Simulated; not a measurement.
## The substitutional impurity Rh_Be in Be3N2 (P6_3/mmc) at charge +1

One charge state (+1) of a substitutional impurity in Be3N2 (P6_3/mmc), run in a cell of 120 host atoms with 1 Be taken out and 1 Rh put in.

Main program and level: unnamed code; plane-wave PAW DFT, PBEsol; relaxation and single points of a defect supercell at fixed charge in a uniform background.

**1. Starting point**

The cell holds 120 atoms: 71 Be, 48 N and 1 Rh. Its edges and angles: a = 9.829 Å, b = 9.829 Å, c = 9.710 Å, α = 90.0°, β = 90.0°, γ = 120.0°. It derives from Be3N2 (space group P6_3/mmc). Nearest the centre at fractional (0.500, 0.500, 0.750): Rh106 at 0.00 Å, N118 at 1.64 Å, N119 at 1.64 Å, N30 at 1.64 Å, Be94 at 2.34 Å, Be97 at 2.34 Å, Be9 at 2.34 Å, Be6 at 2.34 Å. The cell carries charge +1.

The host's dielectric constants go in as inputs: (4.54, 4.54, 5.47) for the electrons alone, (11.71, 11.71, 32.82) with the ions, computed on the host (DFPT, PBEsol).

The cell's shortest repeat is 9.7 Å.

**2. Geometry, PBEsol**

Random displacements of about 0.05 Å break the site symmetry at the start, so that the relaxation can reach a distorted minimum if there is one. Forces are taken at one point at (¼, ¼, ¼). The cell holds 1 electron fewer than the neutral one, with a uniform background that keeps it neutral on the whole.

The input, qp1.relax/input.yaml:

```yaml
crystal:
  lattice:
    - [8.51188336, 4.91433815, 0.0]
    - [-8.51188336, 4.91433815, 0.0]
    - [0.0, 0.0, 9.71005664]
  atoms:
    - { symbol: Be, position: [0.0, 0.33333333, 0.07824696] }
    - { symbol: Be, position: [0.16666667, 0.16666667, 0.07824696] }
    - { symbol: Be, position: [0.33333333, 0.0, 0.07824696] }
    - { symbol: Be, position: [0.0, 0.16666667, 0.57824696] }
    - { symbol: Be, position: [0.16666667, 0.0, 0.57824696] }
    - { symbol: Be, position: [0.33333333, 0.33333333, 0.57824696] }
    - { symbol: Be, position: [0.0, 0.16666667, 0.92175304] }
    - { symbol: Be, position: [0.16666667, 0.0, 0.92175304] }
    - { symbol: Be, position: [0.33333333, 0.33333333, 0.92175304] }
    - { symbol: Be, position: [0.0, 0.33333333, 0.42175304] }
    - { symbol: Be, position: [0.16666667, 0.16666667, 0.42175304] }
    - { symbol: Be, position: [0.33333333, 0.0, 0.42175304] }
    - { symbol: Be, position: [0.0, 0.0, 0.25] }
    - { symbol: Be, position: [0.16666667, 0.33333333, 0.25] }
    - { symbol: Be, position: [0.33333333, 0.16666667, 0.25] }
    - { symbol: Be, position: [0.0, 0.0, 0.75] }
    - { symbol: Be, position: [0.16666667, 0.33333333, 0.75] }
    - { symbol: Be, position: [0.33333333, 0.16666667, 0.75] }
    - { symbol: "N", position: [0.0, 0.0, 0.0] }
    - { symbol: "N", position: [0.16666667, 0.33333333, 0.0] }
    - { symbol: "N", position: [0.33333333, 0.16666667, 0.0] }
    - { symbol: "N", position: [0.0, 0.0, 0.5] }
    - { symbol: "N", position: [0.16666667, 0.33333333, 0.5] }
    - { symbol: "N", position: [0.33333333, 0.16666667, 0.5] }
    - { symbol: "N", position: [0.0, 0.33333333, 0.25] }
    - { symbol: "N", position: [0.16666667, 0.16666667, 0.25] }
    - { symbol: "N", position: [0.33333333, 0.0, 0.25] }
    - { symbol: "N", position: [0.0, 0.16666667, 0.75] }
    - { symbol: "N", position: [0.16666667, 0.0, 0.75] }
    - { symbol: "N", position: [0.33333333, 0.33333333, 0.75] }
    - { symbol: Be, position: [0.0, 0.83333333, 0.07824696] }
    - { symbol: Be, position: [0.16666667, 0.66666667, 0.07824696] }
    - { symbol: Be, position: [0.33333333, 0.5, 0.07824696] }
    - { symbol: Be, position: [0.0, 0.66666667, 0.57824696] }
    - { symbol: Be, position: [0.16666667, 0.5, 0.57824696] }
    - { symbol: Be, position: [0.33333333, 0.83333333, 0.57824696] }
    - { symbol: Be, position: [0.0, 0.66666667, 0.92175304] }
    - { symbol: Be, position: [0.16666667, 0.5, 0.92175304] }
    - { symbol: Be, position: [0.33333333, 0.83333333, 0.92175304] }
    - { symbol: Be, position: [0.0, 0.83333333, 0.42175304] }
    - { symbol: Be, position: [0.16666667, 0.66666667, 0.42175304] }
    - { symbol: Be, position: [0.33333333, 0.5, 0.42175304] }
    - { symbol: Be, position: [0.0, 0.5, 0.25] }
    - { symbol: Be, position: [0.16666667, 0.83333333, 0.25] }
    - { symbol: Be, position: [0.33333333, 0.66666667, 0.25] }
    - { symbol: Be, position: [0.0, 0.5, 0.75] }
    - { symbol: Be, position: [0.16666667, 0.83333333, 0.75] }
    - { symbol: Be, position: [0.33333333, 0.66666667, 0.75] }
    - { symbol: "N", position: [0.0, 0.5, 0.0] }
    - { symbol: "N", position: [0.16666667, 0.83333333, 0.0] }
    - { symbol: "N", position: [0.33333333, 0.66666667, 0.0] }
    - { symbol: "N", position: [0.0, 0.5, 0.5] }
    - { symbol: "N", position: [0.16666667, 0.83333333, 0.5] }
    - { symbol: "N", position: [0.33333333, 0.66666667, 0.5] }
    - { symbol: "N", position: [0.0, 0.83333333, 0.25] }
    - { symbol: "N", position: [0.16666667, 0.66666667, 0.25] }
    - { symbol: "N", position: [0.33333333, 0.5, 0.25] }
    - { symbol: "N", position: [0.0, 0.66666667, 0.75] }
    - { symbol: "N", position: [0.16666667, 0.5, 0.75] }
    - { symbol: "N", position: [0.33333333, 0.83333333, 0.75] }
    - { symbol: Be, position: [0.5, 0.33333333, 0.07824696] }
    - { symbol: Be, position: [0.66666667, 0.16666667, 0.07824696] }
    - { symbol: Be, position: [0.83333333, 0.0, 0.07824696] }
    - { symbol: Be, position: [0.5, 0.16666667, 0.57824696] }
    - { symbol: Be, position: [0.66666667, 0.0, 0.57824696] }
    - { symbol: Be, position: [0.83333333, 0.33333333, 0.57824696] }
    - { symbol: Be, position: [0.5, 0.16666667, 0.92175304] }
    - { symbol: Be, position: [0.66666667, 0.0, 0.92175304] }
    - { symbol: Be, position: [0.83333333, 0.33333333, 0.92175304] }
    - { symbol: Be, position: [0.5, 0.33333333, 0.42175304] }
    - { symbol: Be, position: [0.66666667, 0.16666667, 0.42175304] }
    - { symbol: Be, position: [0.83333333, 0.0, 0.42175304] }
    - { symbol: Be, position: [0.5, 0.0, 0.25] }
    - { symbol: Be, position: [0.66666667, 0.33333333, 0.25] }
    - { symbol: Be, position: [0.83333333, 0.16666667, 0.25] }
    - { symbol: Be, position: [0.5, 0.0, 0.75] }
    - { symbol: Be, position: [0.66666667, 0.33333333, 0.75] }
    - { symbol: Be, position: [0.83333333, 0.16666667, 0.75] }
    - { symbol: "N", position: [0.5, 0.0, 0.0] }
    - { symbol: "N", position: [0.66666667, 0.33333333, 0.0] }
    - { symbol: "N", position: [0.83333333, 0.16666667, 0.0] }
    - { symbol: "N", position: [0.5, 0.0, 0.5] }
    - { symbol: "N", position: [0.66666667, 0.33333333, 0.5] }
    - { symbol: "N", position: [0.83333333, 0.16666667, 0.5] }
    - { symbol: "N", position: [0.5, 0.33333333, 0.25] }
    - { symbol: "N", position: [0.66666667, 0.16666667, 0.25] }
    - { symbol: "N", position: [0.83333333, 0.0, 0.25] }
    - { symbol: "N", position: [0.5, 0.16666667, 0.75] }
    - { symbol: "N", position: [0.66666667, 0.0, 0.75] }
    - { symbol: "N", position: [0.83333333, 0.33333333, 0.75] }
    - { symbol: Be, position: [0.5, 0.83333333, 0.07824696] }
    - { symbol: Be, position: [0.66666667, 0.66666667, 0.07824696] }
    - { symbol: Be, position: [0.83333333, 0.5, 0.07824696] }
    - { symbol: Be, position: [0.5, 0.66666667, 0.57824696] }
    - { symbol: Be, position: [0.66666667, 0.5, 0.57824696] }
    - { symbol: Be, position: [0.83333333, 0.83333333, 0.57824696] }
    - { symbol: Be, position: [0.5, 0.66666667, 0.92175304] }
    - { symbol: Be, position: [0.66666667, 0.5, 0.92175304] }
    - { symbol: Be, position: [0.83333333, 0.83333333, 0.92175304] }
    - { symbol: Be, position: [0.5, 0.83333333, 0.42175304] }
    - { symbol: Be, position: [0.66666667, 0.66666667, 0.42175304] }
    - { symbol: Be, position: [0.83333333, 0.5, 0.42175304] }
    - { symbol: Be, position: [0.5, 0.5, 0.25] }
    - { symbol: Be, position: [0.66666667, 0.83333333, 0.25] }
    - { symbol: Be, position: [0.83333333, 0.66666667, 0.25] }
    - { symbol: Rh, position: [0.5, 0.5, 0.75] }
    - { symbol: Be, position: [0.66666667, 0.83333333, 0.75] }
    - { symbol: Be, position: [0.83333333, 0.66666667, 0.75] }
    - { symbol: "N", position: [0.5, 0.5, 0.0] }
    - { symbol: "N", position: [0.66666667, 0.83333333, 0.0] }
    - { symbol: "N", position: [0.83333333, 0.66666667, 0.0] }
    - { symbol: "N", position: [0.5, 0.5, 0.5] }
    - { symbol: "N", position: [0.66666667, 0.83333333, 0.5] }
    - { symbol: "N", position: [0.83333333, 0.66666667, 0.5] }
    - { symbol: "N", position: [0.5, 0.83333333, 0.25] }
    - { symbol: "N", position: [0.66666667, 0.66666667, 0.25] }
    - { symbol: "N", position: [0.83333333, 0.5, 0.25] }
    - { symbol: "N", position: [0.5, 0.66666667, 0.75] }
    - { symbol: "N", position: [0.66666667, 0.5, 0.75] }
    - { symbol: "N", position: [0.83333333, 0.83333333, 0.75] }
  host:
    repeats: [2, 2, 1]
    atoms:
      - { symbol: Be, position: [0.0, 0.66666667, 0.07824696] }
      - { symbol: Be, position: [0.33333333, 0.33333333, 0.07824696] }
      # ... 28 more atoms of the perfect host
total_charge: 1
basis:
  ecutwfc: 420
  xc_grid: 2
hamiltonian:
  xc: pbesol
kpoints:
  mp_grid: { grid: [1, 1, 1], shift: [0.25, 0.25, 0.25] }
scf:
  occupations: { method: fixed }
  max_iter: 80
output:
  forces: true
  charged_corrections:
    epsilon: [4.54, 4.54, 5.47]
    static_epsilon: [11.71, 11.71, 32.82]
    defect_position: [0.5, 0.5, 0.75]
relax:
  f_tol: 0.02
  max_steps: 80
  random_displacement: { amplitude: 0.05, seed: 6997 }
checkpoint:
  write: "../qp1.relax.run"
  compress: false
  write_wavefunctions: true
  write_every: 100000
```

Started as:

```
dft run input.yaml --threads 8 --pin off --max-ram 22609MiB --backend cpu --events-out ev --progress --plain --runs-dir out
```

Numbers of over 12 decimals in the logs are rounded to 6 here.

The program printed:

```text
[... repeated set-up lines and file paths are left out, and long positions are rounded to six places ...]
Engine: dft, aarch64-unknown-linux-gnu
Pseudopotentials: kind: paw
Pseudopotential: Be, paw, valence charge 2, recommended cutoff 420 eV (normal), Be.paw
Pseudopotential: N, paw, valence charge 5, recommended cutoff 420 eV (normal), N.paw
Pseudopotential: Rh, paw, valence charge 17, recommended cutoff 420 eV (normal), Rh.paw
Functional definition: PBEsol
  exchange = pbesol_x
  correlation = pbesol_c
Crystal: 120 atoms, lattice volume = 812.349 Å³
Basis set: ecut = 420 eV, 15933 PW (Γ), exchange–correlation on 144×144×144 points (8 copies of the dense FFT grid, shifted against one another)
Bands: 319, of which v1, the nominal top of the filled ones, is band 199 counted from 1 (198 counted from 0)
Symmetry: 1 space group operations
k-points: 1
Non-local potential: Be, projectors of the file, l = 0: 2, l = 1: 2, l = 2: 1
Non-local potential: N, projectors of the file, l = 0: 2, l = 1: 2, l = 2: 1
Non-local potential: Rh, projectors of the file, l = 0: 3, l = 1: 2, l = 2: 2, l = 3: 1
PAW form: soft (Blöchl's): semilocal exchange-correlation on the pseudo side does not see the compensation charge
PAW frozen core: Be, regenerated for the run's functional, and the local potential with it (the file was generated under x = pbe(κ = 0.804, μ = 0.219515), c = pbe(β = 0.066725))
PAW frozen core: N, regenerated for the run's functional, and the local potential with it (the file was generated under x = pbe(κ = 0.804, μ = 0.219515), c = pbe(β = 0.066725))
PAW frozen core: Rh, regenerated for the run's functional, and the local potential with it (the file was generated under x = pbe(κ = 0.804, μ = 0.219515), c = pbe(β = 0.066725))
PAW one-centre angular grid: Be, 110 points (default); XC on 64 Gauss nodes
PAW one-centre angular grid: N, 110 points (default); XC on 64 Gauss nodes
PAW one-centre angular grid: Rh, 590 points (default); XC on 64 Gauss nodes
Initial density: superposition of atomic densities (neutral atoms scaled as one to the charged cell's electrons: chi_scale 0, normalization atom), corrected by the library's trained network
Initial wavefunctions: pseudopotential atomic-orbital guess
Functional: x = pbesol(κ = 0.804, μ = 0.123457), c = pbesol(β = 0.046)
SCF iter   1: F=—  HF=-31050.696049 eV  |F-HF|=—  |Δ(HF+E_count)|=         —  Δρ=1.32e-2  dr2=1.05e0  ethr=1.77e-3  ⟨swp⟩=5.0  Hψ=1177  notcnv=0  defer=118
preconditioner: auto → Resta (q_TF=auto, 2.422 Å⁻¹)  ε∞=3.8  [insulator: Δε(μ)=1.328 eV  Ē_g=15.411 eV  n_scr=198 (ndim 8)  ℏωp=25.7 eV  f_vac=0.000  ε∞_Penn≈3.8]
SCF iter   2: F=—  HF=-31050.443886 eV  |F-HF|=—  |Δ(HF+E_count)|=   2.52e-1  Δρ=6.15e-3  dr2=1.53e-1  ethr=2.64e-4  ⟨swp⟩=3.0  Hψ=529  notcnv=0  defer=118
SCF iter   3: F=—  HF=-31050.394835 eV  |F-HF|=—  |Δ(HF+E_count)|=   4.91e-2  Δρ=2.58e-3  dr2=3.94e-2  ethr=3.83e-5  ⟨swp⟩=3.0  Hψ=407  notcnv=0  defer=118
SCF iter   4: F=—  HF=-31050.382616 eV  |F-HF|=—  |Δ(HF+E_count)|=   1.22e-2  Δρ=6.74e-4  dr2=4.37e-3  ethr=9.90e-6  ⟨swp⟩=3.0  Hψ=407  notcnv=0  defer=118
SCF iter   5: F=—  HF=-31050.381569 eV  |F-HF|=—  |Δ(HF+E_count)|=   1.05e-3  Δρ=2.52e-4  dr2=3.86e-4  ethr=1.10e-6  ⟨swp⟩=2.0  Hψ=527  notcnv=0  defer=118
SCF iter   6: F=—  HF=-31050.381497 eV  |F-HF|=—  |Δ(HF+E_count)|=   7.15e-5  Δρ=8.38e-5  dr2=5.27e-5  ethr=9.71e-8  ⟨swp⟩=2.0  Hψ=402  notcnv=0  defer=118
SCF iter   7: F=-31050.381485 eV  HF=-31050.381485 eV  |F-HF|=7.37e-8  |Δ(HF+E_count)|=   1.19e-5  Δρ=2.00e-5  dr2=1.83e-6  ethr=2.51e-9  ⟨swp⟩=5.0  Hψ=788  notcnv=0
SCF 1 converged in 7 iterations: F = -31050.381485 eV  dr2 = 1.83e-6
  greatest PAW one-centre occupation: 1.000 electrons in one spin orbital (limit 2), on the Rh atom at site 105 (counted from 0), in its partial waves of l = 0
relax step   1: F+E_penalty+E_count = -31050.38148523 eV  Δ(F+E_penalty+E_count) = +0.000e0 eV  max|allowed force component| = 9.899e0 eV/Å  Δτ_max = 0.0000 Å  (7 SCF iters, dr2 threshold 1.00e-5 eV, accepted)
[...]
relax step   2: F+E_penalty+E_count = -31055.33252959 eV  Δ(F+E_penalty+E_count) = -4.951e0 eV  max|allowed force component| = 2.965e0 eV/Å  Δτ_max = 0.1212 Å  (6 SCF iters, dr2 threshold 1.00e-4 eV, accepted)
relax step   3: F+E_penalty+E_count = -31056.37816468 eV  Δ(F+E_penalty+E_count) = -1.046e0 eV  max|allowed force component| = 2.979e0 eV/Å  Δτ_max = 0.2000 Å  (8 SCF iters, dr2 threshold 1.00e-4 eV, accepted)
relax step   4: F+E_penalty+E_count = -31056.77411779 eV  Δ(F+E_penalty+E_count) = -3.960e-1 eV  max|allowed force component| = 3.279e-1 eV/Å  Δτ_max = 0.2000 Å  (7 SCF iters, dr2 threshold 1.00e-4 eV, accepted)
relax step   5: F+E_penalty+E_count = -31056.81067985 eV  Δ(F+E_penalty+E_count) = -3.656e-2 eV  max|allowed force component| = 1.299e-1 eV/Å  Δτ_max = 0.0223 Å  (7 SCF iters, dr2 threshold 6.72e-6 eV, accepted)
relax step   6: F+E_penalty+E_count = -31056.79405767 eV  Δ(F+E_penalty+E_count) = +1.662e-2 eV  max|allowed force component| = 4.142e-1 eV/Å  Δτ_max = 0.0849 Å  (9 SCF iters, dr2 threshold 1.05e-6 eV, rejected (line search))
[...]
relax step  20: F+E_penalty+E_count = -31056.94025999 eV  Δ(F+E_penalty+E_count) = -9.169e-3 eV  max|allowed force component| = 8.487e-2 eV/Å  Δτ_max = 0.1418 Å  (7 SCF iters, dr2 threshold 3.39e-6 eV, accepted)
relax step  21: F+E_penalty+E_count = -31056.93995264 eV  Δ(F+E_penalty+E_count) = +3.074e-4 eV  max|allowed force component| = 1.232e-1 eV/Å  Δτ_max = 0.0071 Å  (5 SCF iters, dr2 threshold 7.20e-6 eV, rejected (line search))
relax step  22: F+E_penalty+E_count = -31056.94230597 eV  Δ(F+E_penalty+E_count) = -2.046e-3 eV  max|allowed force component| = 4.083e-2 eV/Å  Δτ_max = 0.0034 Å  (7 SCF iters, accepted)
relax step  23: F+E_penalty+E_count = -31056.89945058 eV  Δ(F+E_penalty+E_count) = +4.286e-2 eV  max|allowed force component| = 5.493e-1 eV/Å  Δτ_max = 0.1000 Å  (10 SCF iters, rejected (line search))
relax step  24: F+E_penalty+E_count = -31056.94566898 eV  Δ(F+E_penalty+E_count) = -3.363e-3 eV  max|allowed force component| = 6.579e-2 eV/Å  Δτ_max = 0.0490 Å  (10 SCF iters, accepted)
relax step  25: F+E_penalty+E_count = -31056.94995968 eV  Δ(F+E_penalty+E_count) = -4.291e-3 eV  max|allowed force component| = 3.025e-2 eV/Å  Δτ_max = 0.0304 Å  (7 SCF iters, dr2 threshold 1.00e-6 eV, accepted)
relax step  26: F+E_penalty+E_count = -31056.95003643 eV  Δ(F+E_penalty+E_count) = -7.675e-5 eV  max|allowed force component| = 3.088e-2 eV/Å  Δτ_max = 0.0119 Å  (7 SCF iters, accepted)
relax step  27: F+E_penalty+E_count = -31056.95008164 eV  Δ(F+E_penalty+E_count) = -4.520e-5 eV  max|allowed force component| = 2.423e-2 eV/Å  Δτ_max = 0.0122 Å  (8 SCF iters, accepted)
relax step  28: F+E_penalty+E_count = -31056.95020243 eV  Δ(F+E_penalty+E_count) = -1.208e-4 eV  max|allowed force component| = 2.386e-2 eV/Å  Δτ_max = 0.0098 Å  (8 SCF iters, accepted)
[...]
relax step  29: F+E_penalty+E_count = -31056.95030604 eV  Δ(F+E_penalty+E_count) = -1.036e-4 eV  max|allowed force component| = 4.818e-3 eV/Å  Δτ_max = 0.0047 Å  (6 SCF iters, accepted)
NSCF: frozen V_eff on 1 k-points
the band table was solved once a step of the walk had ended and its energy, with any forces and stress, was formed, with the checks that follow a solve (1634 applications of the Hamiltonian). They found nothing against the state; [...]
SCF converged after 6 iterations
Free energy (F): -31056.950306 eV
Harris-Foulkes:  -31056.950306 eV  (|F-HF|=7.63e-9)
Internal energy: -31056.950306 eV  (E = F + TS)
E sigma→0 (E₀):  -31056.950306 eV
Fermi energy:    9.464719 eV
--- Per-component energies (eV) ---
  E_band       = 457.609715
  E_kinetic    = 8522.232600
  E_local      = -12957.625478  (includes V_loc(G=0)·N_el)
  E_nonlocal   = 2874.404359
  E_hartree    = 4407.734090
  E_xc         = -4531.170304
  E_vxc        = -5483.829478  (∫ρ·V_xc dr)
  E_paw        = -13488.019696  (= ΣΔE_a)
  E_vpaw       = -1313.043131  (= ΣTr[D̂ρ^β])
  E_aug_tail   = 0.005373  (compensation charges beyond the density's cutoff)
  E_ewald      = -15886.812916
  E_core_change = 2.301668  (= ΣΔE_core)
  E_smearing   = -0.000000  (= −TS)
  E_closure    = -0.000000  (closes the sum)
  E_deformation_potential = 19.015925  (in the stress; not in F)
  Σ components = -31056.950306   (vs F -31056.950306, Δ=0.00e0)
--- Forces (eV/Å), atoms counted from 1 ---
  atom   1  Be    -0.00025664     0.00017813     0.00018311
  atom   2  Be    -0.00059240    -0.00099179     0.00087502
  [... 3 atoms left out ...]
  atom   6  Be     0.00159405    -0.00042766    -0.00006926
  [... 2 atoms left out ...]
  atom   9  Be    -0.00089425     0.00071329    -0.00411376
  [... 20 atoms left out ...]
  atom  30  N      0.00008527     0.00053557     0.00191285
  [... 63 atoms left out ...]
  atom  94  Be     0.00053221     0.00196990    -0.00038870
  atom  95  Be     0.00056695     0.00081917    -0.00281711
  [... 1 atom left out ...]
  atom  97  Be    -0.00003942     0.00002684    -0.00077720
  atom  98  Be    -0.00063967     0.00025208     0.00019884
  [... 7 atoms left out ...]
  atom 106  Rh     0.00117766     0.00094937    -0.00001830
  [... 11 atoms left out ...]
  atom 118  N      0.00116491     0.00318434    -0.00099754
  atom 119  N     -0.00064584     0.00183983     0.00042325
  [... 1 atom left out ...]
  max |Σ_I F_I| component: 5.62e-5 eV/Å
--- Charged-cell corrections in eV (Makov–Payne, q = +1.000 e, ε = [11.710, 11.710, 32.820]) ---
  F (periodic)     = -31056.950306  (uncorrected; the corrections below are reported, never added to it)
  E_corr1          = +0.124288  (monopole, q²α_M/2ε̄L, of the cell on which ε is isotropic)
  F Makov-Payne    = -31056.826018  (F + E_corr1; no measured alignment; for a localised charge, not one spread in a band: unchecked)
  no potential alignment in this run, which stands beside a crystal: run the host's input off dft write-host-input, and read the two finished runs by dft place-levels (neither reads a slab, a wire or a sheet, whose cell leaves a vacuum)
--- Band table (eV) ---
  k-point 0: bands = ["-70.0588", "-38.6368", "-38.6052", "-37.0417", [... 311 left out ...] "19.7974", "19.8639", "19.8935", "19.9325"]
--- Relaxed structure (29 steps of the walk, 23 accepted, 0 SCFs on fresh bases) ---
  F+E_penalty+E_count = -31056.95030604 eV   max|allowed force component| = 4.818e-3 eV/Å
  atoms:
    - { symbol: Be, position: [-0.005712, 0.330305, 0.079690] }
    - { symbol: Be, position: [0.165256, 0.162324, 0.079352] }
    [... 3 atoms left out ...]
    - { symbol: Be, position: [0.332536, 0.327065, 0.571115] }
    [... 2 atoms left out ...]
    - { symbol: Be, position: [0.326233, 0.332946, 0.927931] }
    [... 20 atoms left out ...]
    - { symbol: N, position: [0.312653, 0.313306, 0.749662] }
    [... 63 atoms left out ...]
    - { symbol: Be, position: [0.493276, 0.668340, 0.571343] }
    - { symbol: Be, position: [0.673916, 0.505868, 0.571563] }
    [... 1 atom left out ...]
    - { symbol: Be, position: [0.505275, 0.674370, 0.927943] }
    - { symbol: Be, position: [0.667673, 0.493831, 0.928116] }
    [... 7 atoms left out ...]
    - { symbol: Rh, position: [0.501962, 0.502512, 0.747185] }
    [... 11 atoms left out ...]
    - { symbol: N, position: [0.499040, 0.689771, 0.749753] }
    - { symbol: N, position: [0.689122, 0.499393, 0.750141] }
    [... 1 atom left out ...]
```

Elapsed: 5.9 min, on 8 threads of Arm Neoverse V2, shared host; peak memory 1.8 GiB; 28 min of CPU time.

[end of part 1 of 2]

[Logs are printed without paths, hosts, clocks, repeated set-up lines and the standing remarks that a program may print on its own settings, such as how far it seeks lower states.]

[Hosts, paths, dates, database ids (printed as entryN), source tags and the programs' standing remarks are cut or masked in the printed files.]

[A defect's name tells the site on which it was built; relaxed atoms can leave that site.]

[For some hosts the program warned that the k-mesh of the response run may be too coarse for force constants and the static dielectric constant; such warnings are not shown here.]
